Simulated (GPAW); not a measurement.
# Mg2Si (Fm-3m): changed settings of a GW run in GPAW

Aim: change inputs of a GW run on Mg2Si (Fm-3m) and see what moves.

Method: PBE and many-body steps on it, plane waves, in GPAW 26.7.0.

## Step 1: The starting structure

The structure is cubic, space group Fm-3m (No. 225). Conventional cell: a = 6.350 Å, b = 6.350 Å, c = 6.350 Å, α = 90.00°, β = 90.00°, γ = 90.00°. Nearest to Mg lie 4 Si at 2.75 Å. Si has 8 Mg at 2.75 Å nearest. Farther neighbours are not listed.

As a file:

```
Mg Si
1.0
     0.00000    3.17500    3.17500
     3.17500    0.00000    3.17500
     3.17500    3.17500    0.00000
Mg Si
2 1
Cartesian
  1.5875 1.5875 1.5875
  4.7625 4.7625 4.7625
  0.0000 0.0000 0.0000
```

The cell and positions come from the Crystallography Open Database and are kept as given unless a step says otherwise.

## Step 2: Base

This step: GPAW 26.7.0; G0W0 on PBE, plane waves, PAW.

G0W0 replaces the xc potential by the self-energy, built once from these orbitals. Only a window of levels is corrected, while the sums run over the empty bands that the input names.

Input file run.py:

```python
import json
import numpy as np
from gpaw.mpi import world
from gpaw.response.g0w0 import G0W0

gw = G0W0('full.gpw',
    filename='gw',
    kpts=[0, 5],
    bands=(10, 14),
    ecut=150,
    nbands=267,
    integrate_gamma='WS',
    ppa=True)
gw.calculate()
res = {mode: {k: v for k, v in r.items() if k != 'sigma_eskwn'}
       for mode, r in gw.all_results.items()}

if world.rank == 0:
    with open('result.json', 'w') as f:
        json.dump(res, f, default=lambda x: x.tolist())
```

Command:

```sh
$ mpirun -n 4 gpaw python run.py
```

Numbers of over 12 decimals in the logs are rounded to 6 here.

The program printed:

```text
Using integrator: PointIntegrator
FrequencyGridDescriptor(from 0.000+0.000j to 0.000+27.211j eV, 2 points)
Nonperiodic BCs:  [False False False]
Using integrator: PointIntegrator
FrequencyGridDescriptor(from 0.000+0.000j to 0.000+27.211j eV, 2 points)
Nonperiodic BCs:  [False False False]
  ___  _ _ _
 |   || | | |
 | | || | | |
 |__ ||_____|
 |___|

BZ k-points: Symmetries present (total): 48

  [... matrices ...]
64 k-points: 4 x 4 x 4 Monkhorst-Pack grid + [1/8,1/8,1/8]
8 k-points in the irreducible part of the Brillouin zone
       k-points in crystal coordinates                weights
   0:     0.00000000    0.00000000    0.00000000          1/64
   1:     0.25000000    0.25000000    0.00000000          6/64
   2:     0.25000000    0.25000000    0.25000000          8/64
   3:     0.50000000    0.25000000   -0.25000000          6/64
   4:     0.50000000    0.25000000    0.25000000         12/64
   5:     0.50000000    0.50000000    0.00000000          3/64
   6:     0.50000000    0.50000000    0.25000000         24/64
   7:     0.50000000    0.50000000    0.50000000          4/64

Distributing spins, k-points and bands (1 x 2 x 4) over 4 processes
Number of blocks: 1

Quasi particle states:
k-points (IBZ indices): [0, 5]
Band range: (10, 14)
  [... matrices ...]
Computational parameters:
Plane wave cut-off: 150 eV
Number of bands: 267
Coulomb cutoff: None
Broadening: 0.1 eV

fxc modes: GW
Kernel: RPA
Using Godby-Needs plasmon-pole approximation:
  Fitting energy: i*E0, E0 = 1.000 Hartree
Summing all q:

Calculating screened Coulomb potential
No Coulomb truncation
FrequencyGridDescriptor(from 0.000+0.000j to 0.000+27.211j eV, 2 points)
Removing empty qpoint cache files...

Calculating chi0 body with:
    Ground state adapter containing:
    Number of spins: 1
    Number of kpoints: 64
    Number of irreducible kpoints: 8
    Number of completely occupied states: 12
    Number of partially occupied states: 12
    Occupied states memory: 2.53125 M / cpu

    Linear response parametrization:
    q_c: [0.0, 0.0, 0.0]
    Number of frequency points: 2
    Planewave cutoff: 150.0
    Number of bands: 267
    Number of planewaves: 283
    Broadening (eta): 1e-06
    comm.size: 4
    kncomm.size: 4
    blockcomm.size: 1

    Memory estimate of potentially large arrays:
        chi0_wGG: 2.444122 M / cpu
Integrating chi0 body.

Symmetries of q_c:
    Direct symmetries (Uq -> q): 48
    Indirect symmetries (TUq -> q): 0
In total 48 allowed symmetries.

  [... matrices ...]
8 groups of equivalent kpoints. 87.5% reduction.

Integral kind: response function
Integrating chi0 head and wings.

Symmetries of q_c:
    Direct symmetries (Uq -> q): 48
    Indirect symmetries (TUq -> q): 0
In total 48 allowed symmetries.

  [... matrices ...]
8 groups of equivalent kpoints. 87.5% reduction.

Integral kind: response function wings

Calculating chi0 body with:
    Ground state adapter containing:
    Number of spins: 1
    Number of kpoints: 64
    Number of irreducible kpoints: 8
    Number of completely occupied states: 12
    Number of partially occupied states: 12
    Occupied states memory: 2.53125 M / cpu

    Linear response parametrization:
[... the further q-points ...]

Results:
f:      Occupation numbers
eps:     KS-eigenvalues [eV]
vxc:     KS vxc [eV]
exx:     Exact exchange [eV]
sigma:   Self-energies [eV]
dsigma:  Self-energy derivatives
Z:       Renormalization factors
qp:      QP-energies [eV]

k-point 0 (0): (0.000, 0.000, 0.000)                GW
band       f     eps     vxc     exx   sigma  dsigma       Z      qp
                                                                   GW
  10   1.000   4.109 -11.334 -12.532   0.443  -0.322   0.757   3.537
  11   1.000   4.109 -11.334 -12.532   0.443  -0.322   0.757   3.538
  12   0.000   5.991 -11.117  -7.024  -4.153  -0.303   0.767   5.946
  13   0.000   6.677  -9.855  -5.880  -3.974  -0.321   0.757   6.678

k-point 1 (5): (0.500, 0.500, 0.000)                GW
band       f     eps     vxc     exx   sigma  dsigma       Z      qp
                                                                   GW
  10   1.000   2.166 -10.687 -12.832   1.299  -0.342   0.745   1.537
  11   1.000   2.166 -10.687 -12.832   1.299  -0.342   0.745   1.537
  12   0.000   4.313  -8.128  -4.841  -3.511  -0.284   0.779   4.139
  13   0.000   4.524  -9.799  -6.324  -3.506  -0.295   0.772   4.500
```

Wall time 2.9 min (4 MPI ranks of Arm Neoverse N1, shared host); peak memory 1.4 GiB; 12 min of CPU time.

Numbers from this step:

```yaml
g0w0_gap_on_the_points_computed: 0.6013 eV
least_direct_g0w0_gap_on_the_computed_points: 2.408 eV
z_at_the_valence_top: 0.7567
z_at_the_conduction_bottom: 0.7789
starting_gap_on_the_mesh: 0.2040 eV
k_of_the_valence_top: 0, 0, 0
k_of_the_conduction_bottom: 0.5, 0.5, 0
```

The gap on the mesh goes from 0.20 eV to 0.60 eV, a correction of +0.40 eV.

## Step 3: Fit frequency of the plasmon pole

run.py: that of step 2 with these lines changed.

```diff
@@ -12,3 +12,4 @@
     integrate_gamma='WS',
-    ppa=True)
+    ppa=True,
+    E0=5.0)
 gw.calculate()
```

Command:

```sh
$ mpirun -n 4 gpaw python run.py
```

The program printed:

```text
Using integrator: PointIntegrator
FrequencyGridDescriptor(from 0.000+0.000j to 0.000+5.000j eV, 2 points)
Nonperiodic BCs:  [False False False]
Using integrator: PointIntegrator
FrequencyGridDescriptor(from 0.000+0.000j to 0.000+5.000j eV, 2 points)
Nonperiodic BCs:  [False False False]
  ___  _ _ _
 |   || | | |
 | | || | | |
 |__ ||_____|
 |___|

BZ k-points: Symmetries present (total): 48

  [... matrices ...]
64 k-points: 4 x 4 x 4 Monkhorst-Pack grid + [1/8,1/8,1/8]
8 k-points in the irreducible part of the Brillouin zone
       k-points in crystal coordinates                weights
   0:     0.00000000    0.00000000    0.00000000          1/64
   1:     0.25000000    0.25000000    0.00000000          6/64
   2:     0.25000000    0.25000000    0.25000000          8/64
[...]
6:     0.50000000    0.50000000    0.25000000         24/64
   7:     0.50000000    0.50000000    0.50000000          4/64

Distributing spins, k-points and bands (1 x 2 x 4) over 4 processes
Number of blocks: 1

Quasi particle states:
k-points (IBZ indices): [0, 5]
Band range: (10, 14)
  [... matrices ...]
Computational parameters:
Plane wave cut-off: 150 eV
Number of bands: 267
Coulomb cutoff: None
Broadening: 0.1 eV

fxc modes: GW
Kernel: RPA
Using Godby-Needs plasmon-pole approximation:
  Fitting energy: i*E0, E0 = 0.184 Hartree
Summing all q:

Calculating screened Coulomb potential
No Coulomb truncation
FrequencyGridDescriptor(from 0.000+0.000j to 0.000+5.000j eV, 2 points)
Removing empty qpoint cache files...

Calculating chi0 body with:
    Ground state adapter containing:
    Number of spins: 1
    Number of kpoints: 64
    Number of irreducible kpoints: 8
    Number of completely occupied states: 12
    Number of partially occupied states: 12
[...]
Number of frequency points: 2
    Planewave cutoff: 150.0
    Number of bands: 267
    Number of planewaves: 283
    Broadening (eta): 1e-06
    comm.size: 4
    kncomm.size: 4
    blockcomm.size: 1

    Memory estimate of potentially large arrays:
        chi0_wGG: 2.444122 M / cpu
Integrating chi0 body.

Symmetries of q_c:
    Direct symmetries (Uq -> q): 48
    Indirect symmetries (TUq -> q): 0
In total 48 allowed symmetries.

  [... matrices ...]
8 groups of equivalent kpoints. 87.5% reduction.

Integral kind: response function
Integrating chi0 head and wings.

Symmetries of q_c:
    Direct symmetries (Uq -> q): 48
    Indirect symmetries (TUq -> q): 0
In total 48 allowed symmetries.

  [... matrices ...]
8 groups of equivalent kpoints. 87.5% reduction.

Integral kind: response function wings

Calculating chi0 body with:
    Ground state adapter containing:
    Number of spins: 1
    Number of kpoints: 64
    Number of irreducible kpoints: 8
    Number of completely occupied states: 12
    Number of partially occupied states: 12
    Occupied states memory: 2.53125 M / cpu

    Linear response parametrization:
[... the further q-points ...]

Results:
f:      Occupation numbers
eps:     KS-eigenvalues [eV]
vxc:     KS vxc [eV]
exx:     Exact exchange [eV]
sigma:   Self-energies [eV]
dsigma:  Self-energy derivatives
Z:       Renormalization factors
qp:      QP-energies [eV]

k-point 0 (0): (0.000, 0.000, 0.000)                GW
band       f     eps     vxc     exx   sigma  dsigma       Z      qp
                                                                   GW
  10   1.000   4.109 -11.334 -12.532   0.789  -0.368   0.731   3.810
  11   1.000   4.109 -11.334 -12.532   0.789  -0.368   0.731   3.810
  12   0.000   5.991 -11.117  -7.024  -3.851  -0.349   0.741   6.171
[...]
k-point 1 (5): (0.500, 0.500, 0.000)                GW
band       f     eps     vxc     exx   sigma  dsigma       Z      qp
                                                                   GW
[...]
12   0.000   4.313  -8.128  -4.841  -3.200  -0.325   0.755   4.379
  13   0.000   4.524  -9.799  -6.324  -3.178  -0.337   0.748   4.746
```

Run time: 2.9 min. Hardware: 4 MPI ranks; peak memory 1.3 GiB; 12 min of CPU time.

This step gave:

| Quantity | Value |
| --- | --- |
| G0W0 gap on the points computed | 0.5687 eV |
| least direct G0W0 gap on the computed points | 2.361 eV |
| Z at the valence top | 0.7309 |
| Z at the conduction bottom | 0.7547 |
| starting gap on the mesh | 0.2040 eV |
| k of the valence top | 0, 0, 0 |
| k of the conduction bottom | 0.5, 0.5, 0 |

Against G0W0 in GPAW (4×4×4 mesh, 267 bands, screening to 150 eV, Godby-Needs plasmon pole), the gap moves by −0.033 eV.

## Step 4: Treatment of q = 0

run.py: that of step 3 with these lines changed.

```diff
@@ -11,5 +11,4 @@
     nbands=267,
-    integrate_gamma='WS',
-    ppa=True,
-    E0=5.0)
+    integrate_gamma='1BZ',
+    ppa=True)
 gw.calculate()
```

Command:

```sh
$ mpirun -n 4 gpaw python run.py
```

The program printed:

```text
Using integrator: PointIntegrator
FrequencyGridDescriptor(from 0.000+0.000j to 0.000+27.211j eV, 2 points)
Nonperiodic BCs:  [False False False]
Using integrator: PointIntegrator
FrequencyGridDescriptor(from 0.000+0.000j to 0.000+27.211j eV, 2 points)
Nonperiodic BCs:  [False False False]
  ___  _ _ _
 |   || | | |
 | | || | | |
 |__ ||_____|
 |___|

BZ k-points: Symmetries present (total): 48

  [... matrices ...]
64 k-points: 4 x 4 x 4 Monkhorst-Pack grid + [1/8,1/8,1/8]
8 k-points in the irreducible part of the Brillouin zone
[...]
GW
  10   1.000   4.109 -11.334 -12.532   0.404  -0.320   0.758   3.507
  11   1.000   4.109 -11.334 -12.532   0.402  -0.320   0.758   3.506
  12   0.000   5.991 -11.117  -7.024  -4.153  -0.301   0.768   5.946
[...]
k-point 1 (5): (0.500, 0.500, 0.000)                GW
band       f     eps     vxc     exx   sigma  dsigma       Z      qp
                                                                   GW
[...]
12   0.000   4.313  -8.128  -4.841  -3.491  -0.282   0.780   4.154
  13   0.000   4.524  -9.799  -6.324  -3.482  -0.293   0.774   4.518
```

Run time: 7.6 min. Hardware: 4 MPI ranks; peak memory 1.4 GiB; 31 min of CPU time.

This step gave:

```yaml
g0w0_gap_on_the_points_computed: 0.6469 eV
least_direct_g0w0_gap_on_the_computed_points: 2.438 eV
starting_gap_on_the_mesh: 0.2040 eV
k_of_the_valence_top: 0, 0, 0
k_of_the_conduction_bottom: 0.5, 0.5, 0
```

Against G0W0 in GPAW (4×4×4 mesh, 267 bands, screening to 150 eV, Godby-Needs plasmon pole), the gap moves by +0.046 eV.

## Step 5: Fewer bands

run.py: that of step 4 with these lines changed.

```diff
@@ -10,4 +10,4 @@
     ecut=150,
-    nbands=267,
-    integrate_gamma='1BZ',
+    nbands=32,
+    integrate_gamma='WS',
     ppa=True)
```

Command:

```sh
$ mpirun -n 4 gpaw python run.py
```

The program printed:

```text
Using integrator: PointIntegrator
FrequencyGridDescriptor(from 0.000+0.000j to 0.000+27.211j eV, 2 points)
Nonperiodic BCs:  [False False False]
Using integrator: PointIntegrator
FrequencyGridDescriptor(from 0.000+0.000j to 0.000+27.211j eV, 2 points)
Nonperiodic BCs:  [False False False]
  ___  _ _ _
 |   || | | |
 | | || | | |
 |__ ||_____|
 |___|

BZ k-points: Symmetries present (total): 48

  [... matrices ...]
64 k-points: 4 x 4 x 4 Monkhorst-Pack grid + [1/8,1/8,1/8]
8 k-points in the irreducible part of the Brillouin zone
       k-points in crystal coordinates                weights
   0:     0.00000000    0.00000000    0.00000000          1/64
   1:     0.25000000    0.25000000    0.00000000          6/64
   2:     0.25000000    0.25000000    0.25000000          8/64
[...]
6:     0.50000000    0.50000000    0.25000000         24/64
   7:     0.50000000    0.50000000    0.50000000          4/64

Distributing spins, k-points and bands (1 x 2 x 4) over 4 processes
Number of blocks: 1

Quasi particle states:
k-points (IBZ indices): [0, 5]
Band range: (10, 14)
  [... matrices ...]
Computational parameters:
Plane wave cut-off: 150 eV
Number of bands: 32
Coulomb cutoff: None
Broadening: 0.1 eV

fxc modes: GW
Kernel: RPA
Using Godby-Needs plasmon-pole approximation:
  Fitting energy: i*E0, E0 = 1.000 Hartree
Summing all q:

Calculating screened Coulomb potential
No Coulomb truncation
FrequencyGridDescriptor(from 0.000+0.000j to 0.000+27.211j eV, 2 points)
Removing empty qpoint cache files...

Calculating chi0 body with:
    Ground state adapter containing:
    Number of spins: 1
    Number of kpoints: 64
    Number of irreducible kpoints: 8
    Number of completely occupied states: 12
    Number of partially occupied states: 12
[...]
Number of frequency points: 2
    Planewave cutoff: 150.0
    Number of bands: 32
    Number of planewaves: 283
    Broadening (eta): 1e-06
    comm.size: 4
    kncomm.size: 4
    blockcomm.size: 1

    Memory estimate of potentially large arrays:
        chi0_wGG: 2.444122 M / cpu
Integrating chi0 body.

Symmetries of q_c:
    Direct symmetries (Uq -> q): 48
    Indirect symmetries (TUq -> q): 0
In total 48 allowed symmetries.

  [... matrices ...]
8 groups of equivalent kpoints. 87.5% reduction.

Integral kind: response function
Integrating chi0 head and wings.

Symmetries of q_c:
    Direct symmetries (Uq -> q): 48
    Indirect symmetries (TUq -> q): 0
In total 48 allowed symmetries.

  [... matrices ...]
8 groups of equivalent kpoints. 87.5% reduction.

Integral kind: response function wings

Calculating chi0 body with:
    Ground state adapter containing:
    Number of spins: 1
    Number of kpoints: 64
    Number of irreducible kpoints: 8
    Number of completely occupied states: 12
    Number of partially occupied states: 12
    Occupied states memory: 2.53125 M / cpu

    Linear response parametrization:
[... the further q-points ...]

Results:
f:      Occupation numbers
eps:     KS-eigenvalues [eV]
vxc:     KS vxc [eV]
exx:     Exact exchange [eV]
sigma:   Self-energies [eV]
dsigma:  Self-energy derivatives
Z:       Renormalization factors
qp:      QP-energies [eV]

k-point 0 (0): (0.000, 0.000, 0.000)                GW
band       f     eps     vxc     exx   sigma  dsigma       Z      qp
                                                                   GW
  10   1.000   4.109 -11.334 -12.532   1.390  -0.316   0.760   4.254
  11   1.000   4.109 -11.334 -12.532   1.390  -0.316   0.760   4.254
  12   0.000   5.991 -11.117  -7.024  -3.305  -0.299   0.770   6.599
[...]
k-point 1 (5): (0.500, 0.500, 0.000)                GW
band       f     eps     vxc     exx   sigma  dsigma       Z      qp
                                                                   GW
[...]
12   0.000   4.313  -8.128  -4.841  -2.872  -0.281   0.781   4.637
  13   0.000   4.524  -9.799  -6.324  -2.734  -0.291   0.774   5.097
```

It took 32 s on 4 MPI ranks; peak memory 1 GiB.

Numbers from this step:

```
G0W0 gap on the points computed              : 0.3827 eV
least direct G0W0 gap on the computed points : 2.344 eV
Z at the valence top                         : 0.7597
Z at the conduction bottom                   : 0.7805
starting gap on the mesh                     : 0.2040 eV
k of the valence top                         : 0, 0, 0
k of the conduction bottom                   : 0.5, 0.5, 0
```

(Continued in part 2 of 2.)

[Paths, hosts, dates, memory and timing lines, banners, echoed tables and standing remarks are left out of the program output.]

[Logs are printed without paths, hosts, clocks, repeated set-up lines and the standing remarks that a program may print on its own settings, such as how far it seeks lower states.]

[Runs of the session that timed out or met a known fault of the program may be left out.]

[Hosts, paths, dates, database ids (printed as entryN), source tags and the programs' standing remarks are cut or masked in the printed files.]
